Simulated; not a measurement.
# AlN (P6_3mc): V_N, q = −1

One charge state (−1) of a vacancy in AlN (P6_3mc), run in a cell of 96 host atoms with 1 N taken out.

Program: an electronic-structure code. Level of theory: plane-wave PAW DFT, r2SCAN; relaxation and single points of a defect supercell at fixed charge in a uniform background. Results are calculated unless marked as measured.

Report form: the programs' logs are mostly left out.

**1. The starting structure**

The cell holds 95 atoms: 48 Al and 47 N. Cell: a = 10.761 Å, b = 10.761 Å, c = 9.956 Å, α = 90.0°, β = 90.0°, γ = 120.0°. It derives from AlN (space group P6_3mc). Nearest the centre at fractional (0.667, 0.500, 0.440): Al52 at 1.89 Å, Al77 at 1.89 Å, Al78 at 1.89 Å, Al74 at 1.90 Å, N70 at 3.07 Å, N94 at 3.07 Å, N95 at 3.07 Å, N58 at 3.07 Å. The cell carries charge −1.

Screening for the image-charge correction: ε∞ = (4.49, 4.49, 4.72), ε0 = (8.15, 8.15, 9.65), computed on the host (DFPT, PBEsol, on the r2SCAN cell), and a cell off the functional's own equilibrium shifts the ionic part.

The cell's shortest repeat is 10.0 Å.

**2. Geometry, r2SCAN**

Random displacements of about 0.05 Å break the site symmetry at the start, so that the relaxation can reach a distorted minimum if there is one. Forces are taken at one point at (¼, ¼, ¼). The cell holds 1 electron more than the neutral one, with a uniform background that keeps it neutral on the whole.

qm1.relax/input.yaml

```yaml
crystal:
  lattice:
    - [4.65978274, 2.69032688, 0.0]
    - [-4.65978279, 2.69032679, 0.0]
    - [0.0, 0.0, 4.97823886]
  atoms:
    - { symbol: Al, position: [0.0, 0.33333333, 0.49920333] }
    - { symbol: Al, position: [0.33333333, 0.0, 0.49920333] }
    - { symbol: Al, position: [0.66666667, 0.66666667, 0.49920333] }
    - { symbol: Al, position: [0.0, 0.66666667, 0.99920333] }
    - { symbol: Al, position: [0.33333333, 0.33333333, 0.99920333] }
    - { symbol: Al, position: [0.66666667, 0.0, 0.99920333] }
    - { symbol: "N", position: [0.0, 0.33333333, 0.88079667] }
    - { symbol: "N", position: [0.33333333, 0.0, 0.88079667] }
    - { symbol: "N", position: [0.66666667, 0.66666667, 0.88079667] }
    - { symbol: "N", position: [0.0, 0.66666667, 0.38079667] }
    - { symbol: "N", position: [0.33333333, 0.33333333, 0.38079667] }
    - { symbol: "N", position: [0.66666667, 0.0, 0.38079667] }
  supercell: [2, 2, 2]
  defects: [{ vacancy: 79 }]
total_charge: -1
basis:
  ecutwfc: 500
  xc_grid: 2
hamiltonian:
  xc: r2scan
  pseudopotentials: { kind: paw, paw: { folder: soft_1 } }
kpoints:
  mp_grid: { grid: [1, 1, 1], shift: [0.25, 0.25, 0.25] }
scf:
  occupations: { method: fixed }
  max_iter: 60
output:
  forces: true
  charged_corrections: { epsilon: [4.49, 4.49, 4.72], static_epsilon: [8.15, 8.15, 9.65] }
relax:
  f_tol: 0.02
  max_steps: 80
  random_displacement: { amplitude: 0.05, seed: 1186 }
checkpoint:
  write: "../qm1.relax.run"
  compress: false
  write_wavefunctions: true
  write_every: 100000
```

The run is started by

```
> dft run input.yaml --threads 8 --pin off --max-ram 15073MiB --backend cpu --events-out ev --progress --plain --runs-dir out
```

The job ended after 37 s (8 threads of Arm Neoverse V2, shared host; peak memory 2.2 GiB).

Residual by cycle:

cycle, log10 residual and a bar from the least value:
```
        1        2.3 ##############################
        6        0.0 ###########
       12       -0.4 #########
       17       -0.7 #####
       22       -1.4 
       28       -0.2 ##########
       33       -0.4 ########
       39       -0.5 ########
       44       -0.5 ########
       49       -0.7 ######
       55       -0.5 #######
       60       -0.3 #########
```

After 60 cycles the residual stands at 0.51, against 0.15 at cycle 31 and a least value of 0.038. The cap of 60 cycles in the input ended the loop.

The program's message: “Error: did not converge after 60 iterations: dr2 = 5.13e-1 (threshold 1.00e-5), under the density mixer `msr1`, which `scf.mixing.algorithm: auto` chose by the deck's other keys (type `scf.mixing.algo …”

**3. Geometry**

The mend: a small smearing, so that levels that cross can share an electron.

qm1.relax_smeared/input.yaml, as its differences from qm1.relax/input.yaml of step 2:

```diff
@@ -30,3 +30,3 @@
 scf:
-  occupations: { method: fixed }
+  occupations: { method: fermi_dirac, width: 0.01 }
   max_iter: 60
@@ -40,3 +40,3 @@
 checkpoint:
-  write: "../qm1.relax.run"
+  write: "../qm1.relax_smeared.run"
   compress: false
```

The job ended after 2.3 min (8 threads; peak memory 2.5 GiB).

Relaxation path:

```csv
step,energy less that of the first step (eV),largest force component (eV/Å)
1,0.0000,2.3837
2,-2.2927,1.7449
3,-3.1199,1.3209
4,-3.5624,0.5965
5,-3.6337,0.4867
6,-3.5321,1.1809
7,-3.7747,0.4783
8,-3.8174,0.2811
9,-3.8375,0.1053
10,-3.7648,0.6561
11,-3.8449,0.0539
12,-3.8368,0.1448
13,-3.8469,0.0279
14,-3.8475,0.0117
```

Relaxation steps 6, 10, 12 were tried and not accepted.

The atoms that moved most (Å, from the sites as typed, ahead of the random displacement, the mean shift of all atoms taken out):

```csv
atom,dx,dy,dz,length
Al77,0.023,-0.199,0.084,0.217
Al52,-0.163,0.108,0.091,0.216
Al78,-0.054,-0.026,-0.195,0.204
N83,0.114,0.065,-0.148,0.198
Al74,0.157,0.098,0.034,0.188
N95,-0.041,-0.023,-0.109,0.119
N70,-0.005,-0.071,0.092,0.116
N55,-0.076,0.070,0.035,0.109
```

The largest force component ends at 0.0117 eV/Å, within the tolerance of 0.02 eV/Å. The energy fell by 3.85 eV, counted from the randomly displaced start.

The atoms nearest to the centre after the run:

```csv
atom,distance (Å)
Al78,1.771
Al77,1.814
Al52,1.825
Al74,1.880
N95,2.944
Al85,3.006
N55,3.007
N80,3.011
N58,3.032
N82,3.039
```

**4. Levels and charges at this geometry**

Defect states can disperse in a cell of this size, so the energy is taken again at a 2×2×2 shifted mesh, on the relaxed structure. This run also reports how far each state near the gap is spread.

The sampling is now a 2×2×2 shifted mesh.

qm1.point/input.yaml

```yaml
crystal:
  checkpoint: "../qm1.relax_smeared.run"
  host: checkpoint
total_charge: -1
basis:
  ecutwfc: 500
  xc_grid: 2
hamiltonian:
  xc: r2scan
  pseudopotentials: { kind: paw, paw: { folder: soft_1 } }
kpoints:
  mp_grid: { grid: [2, 2, 2], shift: [0.5, 0.5, 0.5] }
scf:
  occupations: { method: fermi_dirac, width: 0.01 }
  max_iter: 60
output:
  forces: true
  eigenvalues: true
  charged_corrections:
    epsilon: [4.49, 4.49, 4.72]
    static_epsilon: [8.15, 8.15, 9.65]
    defect_position: [0.666667, 0.5, 0.440398]
  eigenstates: { localisation: true }
  populations: true
  band_densities: [{ bands: [v1, v1] }, { bands: [c1, c1] }]
  write_density: true
  write_potential: true
  volumetric_format: npy
  elf: true
checkpoint:
  read: "../qm1.relax_smeared.run"
  write: "../qm1.point.run"
  compress: false
  write_wavefunctions: false
  write_every: 100000
```

The job ended after 62 s (8 threads; peak memory 6.5 GiB; 8 min of CPU time).

Under r2SCAN at a 2×2×2 shifted mesh the largest force component on this structure is 0.06 eV/Å.

States next to the filling edge at the first k-point, on the run's own zero (eigenstates.tsv). The participation number counts the atoms that a state is spread over, of 95; bands count from 0.

```csv
spin,band,energy (eV),occupation,participation,largest share on,share
both,184,6.506,2.00,54.4,N32,0.03
both,185,6.526,2.00,37.0,N91,0.08
both,186,6.559,2.00,55.2,N10,0.03
both,187,6.614,2.00,57.9,N94,0.03
both,188,7.165,2.00,14.7,Al78,0.13
both,189,10.371,2.00,11.2,Al74,0.15
both,190,11.639,0.00,16.1,Al78,0.13
both,191,11.723,0.00,14.4,Al52,0.13
both,192,12.771,0.00,42.0,Al52,0.07
both,193,12.879,0.00,82.3,N45,0.02
both,194,12.963,0.00,83.2,Al88,0.02
```

Under r2SCAN at the first k-point of a 2×2×2 shifted mesh, the highest filled state is spread over 11 of 95 atoms, and the lowest empty one, 1.27 eV above it, is spread over 16 of 95 atoms.

Löwdin populations of the atoms near the centre, and their excess over far atoms of the same element, which can also hold differences between inequivalent host sites (the log counts sites from 0):

```csv
atom,distance from the centre (Å),electrons,excess
Al78,1.77,2.222,0.350
Al77,1.81,2.240,0.369
Al52,1.82,2.241,0.370
Al74,1.88,2.259,0.388
N95,2.94,6.041,-0.031
Al85,3.01,1.916,0.045
N55,3.01,6.044,-0.029
N80,3.01,6.044,-0.029
```

Smooth density of the highest filled band in the ac plane at fractional y = 0.500, through the centre, with atoms of Al and N within 0.45 Å of it.

Ten steps, logarithmic in the rise over the least value, from '0' (0.00 Å⁻³) to '9' (0.18 Å⁻³), each cell a mean:
```
000000000000000000000000000000
000001100000000000000000000000
000001000000000000000000000000
000000000000000000000000000000
000000000000000000000000000000
000000011100000000000000000000
000000012211000000000001101000
000000000132001223443201211000
000000000121024566665310200000
000000000100246788876410110000
000000000001457899986310110000
000000000001357899985122221000
000000000000246899862466421000
000000000000024677524788752000
000000000000002444137899974100
000000000000001220258999863100
000000000000000000246888631000
000000000000000000013454354210
000000000000000000012125897300
000000000011000000011236896310
100000000000000000001123378632
100000000000000000000000266542
100000000000000000000000245532
100000000000000000000000012321
```
Columns run along a (10.8 Å), rows up along c (10.0 Å). Atoms in or near the plane, at fractional coordinates: Al at (0.17, 0.25), Al at (0.34, 0.50), N at (0.17, 0.44), N at (0.33, 0.19), Al at (0.17, 0.75), Al at (0.33, 0.00), N at (0.17, 0.94), N at (0.33, 0.69), Al at (0.68, 0.25), Al at (0.83, 0.48), N at (0.85, 0.17), Al at (0.66, 0.74), Al at (0.84, 0.99), N at (0.67, 0.94) and more.

Smooth density of the lowest empty band in the ac plane at fractional y = 0.500, through the centre, with atoms of Al and N within 0.45 Å of it.

Values in units of 1e-2 Å⁻³, 13 rows by 16 columns, each cell a mean:
```
0.0 0.0 0.2 0.2 0.0 0.0 0.0 0.0 0.0 0.0 0.0 0.1 0.0 0.1 0.1 0.0
0.3 0.1 0.1 0.0 0.0 0.1 0.0 0.0 0.0 0.0 0.0 0.0 0.1 0.5 0.7 0.6
0.8 0.2 0.0 0.0 0.0 0.0 0.0 0.0 0.0 0.0 0.0 0.0 0.1 0.9 2.3 1.9
0.5 0.1 0.0 0.0 0.0 0.3 0.1 0.0 0.0 0.1 0.2 0.2 2.0 1.6 1.9 1.4
0.0 0.0 0.0 0.0 0.1 0.3 0.0 0.1 0.0 0.5 2.6 1.9 4.0 8.9 0.6 0.1
0.1 0.0 0.0 0.0 0.0 0.0 0.1 0.5 0.5 0.5 4.2 7.4 4.0 0.6 0.3 0.1
0.0 0.0 0.1 0.1 0.0 0.0 0.1 1.1 3.1 1.8 1.4 7.1 6.1 0.5 0.1 0.1
0.0 0.0 0.2 0.1 0.0 0.0 0.1 1.5 5.7 7.0 2.8 0.9 1.3 0.3 0.1 0.0
0.0 0.0 0.0 0.0 0.0 0.0 0.2 1.6 4.9 8.7 7.6 1.8 0.2 0.0 0.0 0.0
0.0 0.0 0.0 0.0 0.0 0.2 0.1 0.7 1.7 2.9 1.7 0.4 0.1 0.1 0.0 0.0
0.0 0.0 0.0 0.1 0.1 0.4 0.2 0.1 0.1 0.1 0.1 0.1 0.2 0.4 0.1 0.0
0.0 0.0 0.0 0.1 0.1 0.1 0.0 0.0 0.0 0.0 0.1 0.0 0.1 0.0 0.1 0.0
0.0 0.0 0.0 0.0 0.0 0.0 0.0 0.0 0.0 0.0 0.0 0.0 0.0 0.0 0.1 0.0
```
Columns run along a (10.8 Å), rows up along c (10.0 Å). Atoms in or near the plane, at fractional coordinates: Al at (0.17, 0.25), Al at (0.34, 0.50), N at (0.17, 0.44), N at (0.33, 0.19), Al at (0.17, 0.75), Al at (0.33, 0.00), N at (0.17, 0.94), N at (0.33, 0.69), Al at (0.68, 0.25), Al at (0.83, 0.48), N at (0.85, 0.17), Al at (0.66, 0.74), Al at (0.84, 0.99), N at (0.67, 0.94) and more.

Electrostatic potential energy in the ac plane at fractional y = 0.500, through the centre, with atoms of Al and N within 0.45 Å of it. With pseudopotentials it is smooth inside the atoms' cores, unlike the true potential.

Values in eV, 13 rows by 16 columns, each cell a mean:
```
 11   5 -30 -19  -2   0  -2   9  11   5 -29 -19  -2   3  -2   9
 11   8  -9  -2   8   6   8  11  11   9 -10  -3   7   3   7  11
  9   1   0  -2   6   9  10  10   9   1   0  -2   8  10  10  10
 10  -1   4  -1  -8 -27  -1  10   9  -2   6  -1  -6 -21   3  10
 11   8   2   4   0 -19   3  11  11   7   1   4  -5 -25   2  11
 10  10  10   9   1  -1   0  10  11  11  11  10   2  -2   5  10
 10   8 -14  -7  -3  10  -3   8  11  11  12   8  -2   9  -3   9
 11   7 -25 -15   3  -2   3  10  11  11  12  10   1  -1   1  10
 10   6  -2   0   8  10  10  10  11   8   0   1   7   9   9  10
  9  -2   7   1   1  -6   6  10  10   2   3   6   1   2   7  10
 11   4  -2  -2  -8 -32  -5  11  12   8  -2  -2  -3 -32 -12  11
 11  10   8   9   4  -6   5  11  11  11   9   9   6 -10   2  11
 10  10   5   6  -3   6  -3   8  10  10   7   7  -2   4  -2   8
```
Columns run along a (10.8 Å; values clipped at the 3rd and 97th percentile), rows up along c (10.0 Å). Atoms in or near the plane, at fractional coordinates: Al at (0.17, 0.25), Al at (0.34, 0.50), N at (0.17, 0.44), N at (0.33, 0.19), Al at (0.17, 0.75), Al at (0.33, 0.00), N at (0.17, 0.94), N at (0.33, 0.69), Al at (0.68, 0.25), Al at (0.83, 0.48), N at (0.85, 0.17), Al at (0.66, 0.74), Al at (0.84, 0.99), N at (0.67, 0.94) and more.

From the caveats of place-levels on the r2SCAN run of this state at a 2×2×2 shifted mesh, each cut to its opening words:

- charge −1: its displacements don't fall off away from the defect: farther atoms stand 0.025 Å off the host's places

**5. Outcome**

| Property | Result |
| --- | --- |
| charge | −1 |
| total moment | none, the run has no spin polarisation |
| energy over the lowest state of this charge, uncorrected | 0.12 eV |
| energy gained in the first finished relaxation of this state as set up | 3.85 eV, from the randomly displaced start |
| largest displacement from the ideal sites | 0.22 Å |
| atoms nearest to the centre | Al 1.77, Al 1.81, Al 1.82, Al 1.88, N 2.94, Al 3.01, N 3.01, N 3.01, N 3.03, N 3.04 Å |
| correction by place-levels, image charge and alignment (r2SCAN) | 0.29 eV |
| highest filled state at the first k-point | spread over 11 of 95 atoms |
| lowest empty state at the first k-point | 1.27 eV above it, spread over 16 of 95 atoms |

**Reading.** At charge −1 the cell relaxes by 3.85 eV from its start (a figure that depends in part on that start) in its first finished relaxation; after the last one (r2SCAN) atoms stand up to 0.22 Å from the ideal sites; at the first k-point the highest filled state is spread over 11 of 95 atoms and the lowest empty one lies 1.27 eV above it. place-levels (r2SCAN) holds charge −1 at 2 μB (lowest) and 0 μB (0.12 eV over the lowest), and puts (0/−1) at 4.16 eV above the valence top, with a gap of 4.87 eV. Another run of this charge, with another spin or start, lies 0.12 eV lower under r2SCAN at a 2×2×2 shifted mesh, a margin that sampling or further relaxation can turn. The energy fell by 3.847 eV from the randomly displaced start; against the sites as typed, Al77 ends farthest off, by 0.22 Å, once the mean shift is taken out. Fixed occupations did not converge here, and a width of 0.01 eV did. Limits: r2SCAN makes the gap too small and tends to spread out bound carriers.

[Logs are printed without paths, hosts, clocks, repeated set-up lines and the standing remarks that a program may print on its own settings, such as how far it seeks lower states.]

[Hosts, paths, dates, database ids (printed as entryN), source tags and the programs' standing remarks are cut or masked in the printed files.]

[A defect's name tells the site on which it was built; relaxed atoms can leave that site.]

[For some hosts the program warned that the k-mesh of the response run may be too coarse for force constants and the static dielectric constant; such warnings are not shown here.]
